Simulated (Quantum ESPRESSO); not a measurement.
## NaF (Villiaumite): electronic free energy of the static lattice less the lowest against volume, fitted and tested on a withheld row

System: NaF (Villiaumite), 1 Na and 1 F in the cell, space group Fm-3m. From the study “NaF (Villiaumite): phonon deformation potentials, worked out”.

Method: DFT PBE, scalar-relativistic, plane waves, GBRV ultrasoft pseudopotentials (Quantum ESPRESSO 7.5). Settings shared by all rows: cutoff 55 Ry, 8×8×8 k-mesh, fixed occupations, SCF threshold 1.00e-12 Ry.

Each row is one run; the cell is scaled evenly and the fractional positions agree within 0.0002.

Results; the value marked ? is withheld (times on 4 MPI ranks of AMD EPYC 9R14 (Zen 4), shared host):

| volume (Å³/atom) | electronic free energy of the static lattice less the lowest (meV/atom) | time |
| --- | --- | --- |
| 12.325 | 7.591 | 3.4 s |
| 12.719 | ? | 3.7 s |
| 13.112 | 0.000 | 3.5 s |
| 13.505 | 1.480 | 4 s |
| 13.899 | 5.774 | 3.8 s |

Q: Choose a law, fit it, and give the withheld electronic free energy of the static lattice less the lowest (volume = 12.719 Å³/atom).

**Law.** Energy against volume follows the Birch–Murnaghan form, which is a polynomial in the Eulerian strain: second order (which fixes B′ at 4), a parabola in t = (V/13.112)^(−2/3) − 1. In symbols, E = c0 + c1 t + c2 t², with electronic free energy of the static lattice less the lowest in meV/atom.

**Fit.** Least squares on 4 rows gives c0 = 0.011471, c1 = 5.9719 and c2 = 4127.85.

| volume (Å³/atom) | t | computed | fit | computed − fit |
| --- | --- | --- | --- | --- |
| 12.325 | 0.042129 | 7.591 | 7.5893 | 0.0017 |
| 13.112 | 0 | 0.000 | 0.0115 | -0.0115 |
| 13.505 | -0.019496 | 1.480 | 1.4639 | 0.0161 |
| 13.899 | -0.038114 | 5.774 | 5.7803 | -0.0063 |

The slope vanishes at t = -7.23e-4, so the minimum lies at V = 13.112 × (1 + t)^(−3/2) = 13.13 Å³/atom. There B = V d²E/dV² = (4/9)(1 + t)² (d²E/dt²) / V = 44.7 GPa.

**Prediction.** At volume = 12.719 Å³/atom, t = 0.020494, so the law predicts 1.8677 meV/atom. The computed value is 1.833 meV/atom, 0.0347 below the prediction. The row lies between fitted rows, so this is an interpolation.

[Hosts, paths, dates, database ids (printed as entryN), source tags and the programs' standing remarks are cut or masked in the printed files.]
